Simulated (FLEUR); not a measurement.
# Collinear magnetic orders of NaFeAs with FLEUR

Aim: find out whether NaFeAs carries moments, and which collinear order costs least.

Program: FLEUR MaX-R8.1. Level of theory: PBEsol; all-electron FLAPW, Dirac cores, scalar-relativistic bands. Results are calculated unless marked as measured.

## (1) Set-up

The structure is tetragonal, space group P4/nmm (No. 129). Conventional cell: a = 3.877 Å, b = 3.877 Å, c = 7.322 Å, α = 90.00°, β = 90.00°, γ = 90.00°. Nearest to Na lie 5 As at 2.94 to 3.14 Å and 4 Fe at 3.26 Å. Nearest to Fe lie 4 As at 2.49 Å and 4 Fe at 2.74 Å and 4 Na at 3.26 Å. As has 4 Fe at 2.49 Å and 5 Na at 2.94 to 3.14 Å nearest. Farther neighbours are not listed.

As a file:

```cif
data_structure
_symmetry_space_group_name_H-M 'P4/nmm:1'
_symmetry_Int_Tables_number 129
_cell_length_a 3.8768
_cell_length_b 3.8768
_cell_length_c 7.3222
_cell_angle_alpha 90.000
_cell_angle_beta 90.000
_cell_angle_gamma 90.000
_cell_volume 110.05
loop_
_atom_site_label
_atom_site_type_symbol
_atom_site_symmetry_multiplicity
_atom_site_Wyckoff_symbol
_atom_site_fract_x
_atom_site_fract_y
_atom_site_fract_z
_atom_site_occupancy
Na1 Na 2 c 0.00000 0.50000 0.35718 1
Fe1 Fe 2 a 0.00000 0.00000 0.00000 1
As1 As 2 c 0.50000 0.00000 0.21372 1
```

The cell comes from a database of computed structures and need not be the stable phase.

## (2) Order 1, typed as ferro ++

The parallel start is the test of whether parallel moments hold.

inpgen writes inp.xml from crystal.txt; cutoffs, mixing, functional, smearing and local orbitals are then set in the file. The k list default-1 (kpts.xml, not shown) is a Γ-centred 8×8×4 mesh; where the ranks do not divide the number of points, some are split in two of half the weight.

inp.xml reads:

```
<?xml version="1.0" encoding="UTF-8" standalone="no"?>
<fleurInput fleurInputVersion="0.39">
   <comment>
      NaFeAs
   </comment>
   <calculationSetup>
      <cutoffs Kmax="3.6" Gmax="10.8" GmaxXC="10.8" numbands="0"/>
      <scfLoop itmax="90" minDistance="0.00002" maxIterBroyd="15" imix="Anderson" alpha="0.05" precondParam="0.0" spinf="2.0" sdNocoIR="T"/>
      <coreElectrons ctail="T" frcor="F" kcrel="0" coretail_lmax="0"/>
      <xcFunctional name="PBEs" relativisticCorrections="F"/>
      <magnetism jspins="2"/>
      <soc l_soc="F" theta="0.0" phi="0.0" spav="F"/>
      <expertModes spex="0" secvar="F"/>
      <geometryOptimization l_f="F" forcealpha="1.0" forcemix="BFGS" epsdisp="0.00001" epsforce="0.00001"/>
      <ldaU l_linMix="F" mixParam="0.05" spinf="1.0"/>
   </calculationSetup>
   <cell>
      <bzIntegration valenceElectrons="80.0" mode="hist" fermiSmearingEnergy="0.00110248">
         <kPointListSelection listName="default-1"/>
         <xi:include xmlns:xi="http://www.w3.org/2001/XInclude" href="kpts.xml"> </xi:include>
      </bzIntegration>
      <xi:include xmlns:xi="http://www.w3.org/2001/XInclude" href="sym.xml"> </xi:include>
      <bulkLattice scale="1.0">
         <bravaisMatrix>
            <row-1>    7.3260292394899773     0.0000000000000000     0.0000000000000000</row-1>
            <row-2>    0.0000000000000000     7.3260292394899773     0.0000000000000000</row-2>
            <row-3>    0.0000000000000000     0.0000000000000000    13.8368888134948911</row-3>
         </bravaisMatrix>
      </bulkLattice>
   </cell>
   <atomSpecies>
      <species name="Sodium (Na)" element="Na" atomicNumber="11">
         <mtSphere radius="2.8" gridPoints="925" logIncrement="0.012"/>
         <atomicCutoffs lmax="10" lnonsphr="8"/>
         <electronConfig flipSpins="F">
            <coreConfig>(1s1/2)</coreConfig>
            <valenceConfig>(2s1/2) (2p1/2) (2p3/2) (3s1/2)</valenceConfig>
            <stateOccupation state="(3s1/2)" spinUp="0.500000" spinDown="0.500000"/>
         </electronConfig>
         <energyParameters s="3" p="3" d="3" f="4"/>
         <lo type="SCLO" l="0" n="2" eDeriv="0"/>
         <lo type="SCLO" l="1" n="2" eDeriv="0"/>
      </species>
      <species name="Iron (Fe) 2.801" element="Fe" atomicNumber="26">
         <mtSphere radius="2.3" gridPoints="761" logIncrement="0.016"/>
         <atomicCutoffs lmax="8" lnonsphr="6"/>
         <electronConfig flipSpins="F">
            <coreConfig>(1s1/2) (2s1/2) (2p1/2) (2p3/2)</coreConfig>
            <valenceConfig>(3s1/2) (3p1/2) (3p3/2) (4s1/2) (3d3/2) (3d5/2)</valenceConfig>
            <stateOccupation state="(3d3/2)" spinUp="1.4005" spinDown="0.9995"/>
            <stateOccupation state="(3d5/2)" spinUp="3.0" spinDown="0.6"/>
         </electronConfig>
         <energyParameters s="4" p="4" d="3" f="4"/>
         <lo type="SCLO" l="0" n="3" eDeriv="0"/>
         <lo type="SCLO" l="1" n="3" eDeriv="0"/>
      </species>
      <species name="Arsenic (As)" element="As" atomicNumber="33">
         <mtSphere radius="2.3" gridPoints="761" logIncrement="0.016"/>
         <atomicCutoffs lmax="8" lnonsphr="6"/>
         <electronConfig flipSpins="F">
            <coreConfig>(1s1/2) (2s1/2) (2p1/2) (2p3/2) (3s1/2) (3p1/2) (3p3/2)</coreConfig>
            <valenceConfig>(4s1/2) (3d3/2) (3d5/2) (4p1/2) (4p3/2)</valenceConfig>
            <stateOccupation state="(4p1/2)" spinUp="0.500000" spinDown="0.500000"/>
            <stateOccupation state="(4p3/2)" spinUp="1.000000" spinDown="1.000000"/>
         </electronConfig>
         <energyParameters s="4" p="4" d="3" f="4"/>
      </species>
   </atomSpecies>
   <atomGroups>
      <atomGroup species="Sodium (Na)">
         <relPos label="                   1">-1.000/4.000 1.000/4.000 .3571843000</relPos>
         <relPos label="                   2">1.000/4.000 -1.000/4.000 -.3571843000</relPos>
         <force calculate="T" relaxXYZ="TTT"/>
      </atomGroup>
      <atomGroup species="Iron (Fe) 2.801">
         <relPos label="                   3">-1.000/4.000 -1.000/4.000 .0000000000</relPos>
         <relPos label="                   4">1.000/4.000 1.000/4.000 .0000000000</relPos>
         <force calculate="T" relaxXYZ="TTT"/>
      </atomGroup>
      <atomGroup species="Arsenic (As)">
         <relPos label="                   5">1.000/4.000 -1.000/4.000 .2137191700</relPos>
         <relPos label="                   6">-1.000/4.000 1.000/4.000 -.2137191700</relPos>
         <force calculate="T" relaxXYZ="TTT"/>
      </atomGroup>
   </atomGroups>
   <output dos="F" band="F" slice="F">
      <bandDOS minEnergy="-.5*Htr" maxEnergy="0.5*Htr" sigma="0.015" storeEVData="T"/>
      <plotting iplot="0" polar="F">
         <plot TwoD="T" vec1="  1.0  0.0  0.0" vec2="  0.0  1.0  0.0" vec3="  0.0  0.0  1.0" zero="  0.0  0.0  0.0" file="plot"/>
      </plotting>
      <moessbauerParams electricFieldGradient="F" isomerShift="F" coreHyperfine="F" valenceHyperfine="F"/>
   </output>
</fleurInput>
```

crystal.txt reads:

```
NaFeAs
&input film=F cartesian=F /
3.87676772000  0.00000000000  0.00000000000
0.00000000000  3.87676772000  0.00000000000
0.00000000000  0.00000000000  7.32216623000
1.8897261246
1.0 1.0 1.0

6
11 0.00000000000  0.50000000000  0.35718430000
11 0.50000000000  0.00000000000  0.64281570000
26 0.00000000000  0.00000000000  0.00000000000 : 2.801
26 0.50000000000  0.50000000000  0.00000000000 : 2.801
33 0.50000000000  0.00000000000  0.21371917000
33 0.00000000000  0.50000000000  0.78628083000

&kpt div1=8 div2=8 div3=4 gamma=T /
```

Launch:

```bash
$ OMP_NUM_THREADS=1 inpgen -f crystal.txt > inpgen.log  # inp.xml is then edited as shown
$ OMP_NUM_THREADS=1 mpirun -n 4 fleur_MPI > fleur.log
```

What it wrote:

```text
Welcome to FLEUR        (www.flapw.de)
      MaX-Release 8.1          (www.max-centre.eu)

 ========== k-point set info ==========
 Selected k-point list: default-1
 k-point list type: mesh
 0 x 0 x 0
 Number of k points: 48

 ------------Calculation Setup---------------------------
 Number of MPI-tasks      :            4
 Number of PE/node        :            4
 Number of OMP-threads    :            1
 k-points in parallel     :            4
 pe's per k-point         :            1
 No of k-point loops      :           12
 Eigenvalue solver        :       lapack
 Number of basis functions:          638
 Approximate size of matrices (H+S) per k-point:         0.006 GB
 --------------------------------------------------------
 Iteration:     1   Distance:      18.63461394 me/bohr^3
 Iteration:     2   Distance:       7.19188201 me/bohr^3
 Iteration:     3   Distance:       5.88027506 me/bohr^3
 Iteration:     4   Distance:       5.56891819 me/bohr^3
 Iteration:     5   Distance:       3.46252176 me/bohr^3
 Iteration:     6   Distance:       2.60885895 me/bohr^3
 Iteration:     7   Distance:       2.18384956 me/bohr^3
 Iteration:     8   Distance:       0.87149072 me/bohr^3
 Iteration:     9   Distance:       0.59810774 me/bohr^3
 Iteration:    10   Distance:       0.34024468 me/bohr^3
 Iteration:    11   Distance:       0.23114481 me/bohr^3
 Iteration:    12   Distance:       0.15304915 me/bohr^3
 Iteration:    13   Distance:       0.08043479 me/bohr^3
 Iteration:    14   Distance:       0.07818039 me/bohr^3
 Iteration:    15   Distance:       0.04788145 me/bohr^3
 Iteration:    16   Distance:       0.04432910 me/bohr^3
 Iteration:    17   Distance:       0.03713238 me/bohr^3
 Iteration:    18   Distance:       0.00761411 me/bohr^3
 Iteration:    19   Distance:       0.00317036 me/bohr^3
 Iteration:    20   Distance:       0.00340685 me/bohr^3
 Iteration:    21   Distance:       0.00109811 me/bohr^3
 Iteration:    22   Distance:       0.00031846 me/bohr^3
 Iteration:    23   Distance:       0.00028636 me/bohr^3
 Iteration:    24   Distance:       0.00014334 me/bohr^3
 Iteration:    25   Distance:       0.00004411 me/bohr^3
 Iteration:    26   Distance:       0.00004299 me/bohr^3
 Iteration:    27   Distance:       0.00001581 me/bohr^3

 ********************************************************************
 Run finished successfully
 Stop message:
   all done
 ********************************************************************

--- out.xml (last complete iteration) ---
<iteration numberForCurrentRun="   27" overallNumber="   27">
         [... left out ...]
         <bandgap value="0.0219267593" units="eV"/>
         <sumValenceSingleParticleEnergies value="-68.4644283158" units="Htr"/>
         <FermiEnergy value="0.1955766191" units="Htr"/>
         <valenceDensity>
            <mtCharges spin="1">
               <mtCharge atomType="1" total="4.2565113" s="1.0999824" p="3.1008388" d="0.0446309" f="0.0087456"/>
               <mtCharge atomType="2" total="8.6202589" s="1.1674556" p="3.1657610" d="4.2770302" f="0.0080667"/>
               <mtCharge atomType="3" total="6.6082338" s="0.6808181" p="0.9142885" d="5.0031902" f="0.0076224"/>
            </mtCharges>
            <mtCharges spin="2">
               <mtCharge atomType="1" total="4.2411327" s="1.0903643" p="3.0966601" d="0.0430158" f="0.0087787"/>
               <mtCharge atomType="2" total="6.1547169" s="1.1477856" p="3.1483669" d="1.8487410" f="0.0080814"/>
               <mtCharge atomType="3" total="6.6670250" s="0.6757648" p="0.9845810" d="4.9999945" f="0.0053962"/>
            </mtCharges>
            <spinDependentCharge spin="1" total="42.4679330" interstitial="3.4979250" mtSpheres="38.9700080"/>
            <spinDependentCharge spin="2" total="37.5320670" interstitial="3.4063177" mtSpheres="34.1257492"/>
            <totalCharge value="80.0000000000"/>
         </valenceDensity>
         [... left out ...]
         <allElectronCharges>
            <spinDependentCharge spin="1" total="72.4679330" interstitial="3.4981805" mtSpheres="68.9697525"/>
            <spinDependentCharge spin="2" total="67.5320670" interstitial="3.4065743" mtSpheres="64.1254927"/>
            <totalCharge value="139.9999999861"/>
         </allElectronCharges>
         <magneticMomentsInMTSpheres units="muBohr">
            <globalMagMoment atomType="1" vec="0.00000   0.00000   0.01538"/>
            <localMagMoment atomType="1" vec="0.00000   0.00000   0.01538"/>
            <globalMagMoment atomType="2" vec="0.00000   0.00000   2.46554"/>
            <localMagMoment atomType="2" vec="0.00000   0.00000   2.46554"/>
            <globalMagMoment atomType="3" vec="0.00000   0.00000  -0.05879"/>
            <localMagMoment atomType="3" vec="0.00000   0.00000  -0.05879"/>
         </magneticMomentsInMTSpheres>
         <moessbauerParams unitsHFF="kG" unitsIS="e/bohr^3" unitsEFG="Htr/bohr^2">
         </moessbauerParams>
         <totalEnergy value="    -7386.4186166769" units="Htr">
            <sumOfEigenvalues value="    -4251.5332337005">
               <coreElectrons value="-4183.0688053847"/>
               <valenceElectrons value="-68.4644283158"/>
            </sumOfEigenvalues>
            <densityCoulombPotentialIntegral value="-11377.8249178288"/>
            <densityEffectivePotentialIntegral value="-11773.5568562366"/>
            <chargeDenXCDenIntegral value="-302.0163252945"/>
            <FockExchangeEnergyValence value="0.0000000000"/>
            <FockExchangeEnergyCore value="0.0000000000"/>
            <atomTypeDependentContributions atomType="1">
               <electronNucleiInteractionDifferentMTs value="389.3836957751"/>
               <MadelungTerm value="-4.7058778889"/>
            </atomTypeDependentContributions>
            <atomTypeDependentContributions atomType="2">
               <electronNucleiInteractionDifferentMTs value="3037.2493667623"/>
               <MadelungTerm value="-18.0335168869"/>
            </atomTypeDependentContributions>
            <atomTypeDependentContributions atomType="3">
               <electronNucleiInteractionDifferentMTs value="5438.9896813949"/>
               <MadelungTerm value="-29.1513162959"/>
            </atomTypeDependentContributions>
            <tkbTimesEntropy value="0.0002731757"/>
            <freeEnergy value="-7386.4188898527"/>
            <extrapolationTo0K value="-7386.4187532648"/>
         </totalEnergy>
         <densityConvergence units="me/bohr^3">
            <chargeDensity spin="1" distance="0.0000056201"/>
            <chargeDensity spin="2" distance="0.0000113525"/>
            <overallChargeDensity distance="0.0000084218"/>
            <spinDensity distance="0.0000158115"/>
         </densityConvergence>
      </iteration>
```

Elapsed: 2 min, on 4 MPI ranks of Intel Xeon Platinum 8488C (Sapphire Rapids), shared host; peak memory 0.4 GiB; 8.1 min of CPU time.

Spin moment in the muffin-tin sphere by atom:

```
atom  spin moment in the muffin-tin sphere (μB)
 Na1                                       0.02
 Na2                                       0.02
 Fe3                                       2.47
 Fe4                                       2.47
 As5                                      -0.06
 As6                                      -0.06
```

Read from the output:

| Quantity | Value |
| --- | --- |
| free energy | -200994.6974 eV |
| program's band gap on this mesh (in a metal only a level spacing) | 0.02193 eV |
| magnetization | 4.936 μB |
| final state | ferromagnetic, with opposed induced moments |

After 27 cycles the largest moment stands at 2.47 μB.

(Continued in part 2 of 2.)

[Logs and program files are shortened in this print: banners, set-up blocks, solver, clock and traceback lines can be left out without a mark of their own.]

[Logs are printed without paths, hosts, clocks, repeated set-up lines and the standing remarks that a program may print on its own settings, such as how far it seeks lower states.]

[Hosts, paths, dates, database ids (printed as entryN), source tags and the programs' standing remarks are cut or masked in the printed files.]

[Where a cell is said to come from a database of computed structures, the database is the Materials Project.]
